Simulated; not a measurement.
Some values are withheld and marked by numbers in brackets.

```
! title: SF6 (Im-3m): from the cell to its phonons
! method: DFT PBEsol, scalar-relativistic, plane waves, PAW
! program: unnamed code
! settings of one run: cutoff 420 eV, 4×4×4 k-mesh, fixed occupations
! cost: 1 run, 57 s in all on 4 threads of Intel Xeon Platinum 8488C (Sapphire Rapids), shared host (the runs of this entry)
! notes: Molecules or layers are held here by dispersion, which a functional without a dispersion term lacks, so the volume and the soft modes are poorly fixed (LDA binds such crystals far too tightly, GGAs too loosely). These are harmonic frequencies at zero temperature: anharmonic shifts, linewidths and thermal expansion are left out.
! space group (within 0.01 Å): Im-3m
! volume per atom: 18.0 Å³
! gap on the k-mesh: 6.44 eV
! highest optical mode at the zone centre (no LO-TO term): [1]
! top of the zone-centre spectrum with the field: [2]
! lowest optical zone-centre mode: -11.3 cm⁻¹
! mean high-frequency dielectric constant: 1.58
! largest Born charge (third of the trace): 3.74 e
! imaginary modes at Γ (the only wavevector solved): yes
CELL_PARAMETERS angstrom
-3.16046 3.16046 3.16046
3.16046 -3.16046 3.16046
3.16046 3.16046 -3.16046
ATOMIC_POSITIONS crystal
S 0.00000 0.00000 0.00000
F 0.74972 0.74972 0.00000
F 0.25028 0.25028 0.00000
F 0.00000 0.25028 0.25028
F 0.00000 0.74972 0.74972
F 0.74972 0.00000 0.74972
F 0.25028 0.00000 0.25028
```

Fill in the bracketed values.

[1] highest optical mode at the zone centre (no LO-TO term) (SF6 (Im-3m)): 863 cm⁻¹. Without the field, the optical modes at Γ span -11 to 863 cm⁻¹ (negative means imaginary).
[2] top of the zone-centre spectrum with the field (SF6 (Im-3m)): 940 cm⁻¹. With the macroscopic field of the longitudinal modes the top of the zone-centre spectrum lies at 940 cm⁻¹, against 863 cm⁻¹ without it.

[Logs are printed without paths, hosts, clocks, repeated set-up lines and the standing remarks that a program may print on its own settings, such as how far it seeks lower states.]

[Hosts, paths, dates, database ids (printed as entryN), source tags and the programs' standing remarks are cut or masked in the printed files.]
